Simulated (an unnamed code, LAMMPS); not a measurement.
# Settings and their price: amorphous Cd13Zn17Se30 (60 atoms)

Density of this cell: 5.07 g/cm³. The cell holds 60 atoms: 13 Cd, 17 Zn and 30 Se. Its edges and angles: a = 11.741 Å, b = 11.741 Å, c = 11.741 Å, α = 90.0°, β = 90.0°, γ = 90.0°. 60 atoms (13 Cd, 17 Zn, 30 Se) placed at random at 5.07 g/cm³, melted at 2500 K for 10 ps at fixed volume with the Stillinger-Weber II-VI potential (Zhou et al., Phys. Rev. B 88, 085309 (2013)). Quenched from 2500 K to 300 K at 5 K/ps and fixed volume, annealed at 800 K for 20 ps, held 5 ps.

Geometry: as built.

Reference run: Kohn-Sham DFT, PBE, PAW (set soft_2, large core), plane waves (unnamed code), cutoff 420 eV, Γ point, fermi-dirac smearing of 0.025 eV.

| Quantity | Value |
| --- | --- |
| r.m.s. force component | 0.4144 eV/Å |
| pressure | -0.2477 GPa |
| spacing of highest filled and lowest empty level | 0.0804 eV |
| SCF cycles | 21 |
| time | 2.9 min on 4 threads of Intel Xeon Platinum 8488C (Sapphire Rapids), shared host |

Variants, in no order:
A. dispersion D3(BJ)+ATM
B. cutoff 250 eV
C. scf.occupations.width = 0.1
D. functional r2SCAN (small core, 500 eV)
E. own harder PAW set (660 eV)

Q: Order the variants from the smallest to the largest r.m.s. change of the forces.

E, A, B, C, D.

| variant | Δ force, r.m.s. (meV/Å) | share of r.m.s. force (%) |
| --- | --- | --- |
| E. own harder PAW set (660 eV) | 1.17 | 0.283 |
| A. dispersion D3(BJ)+ATM | 9.52 | 2.30 |
| B. cutoff 250 eV | 20.1 | 4.86 |
| C. scf.occupations.width = 0.1 | 32.3 | 7.80 |
| D. functional r2SCAN (small core, 500 eV) | 75.5 | 18.2 |

[Hosts, paths, dates, database ids (printed as entryN), source tags and the programs' standing remarks are cut or masked in the printed files.]
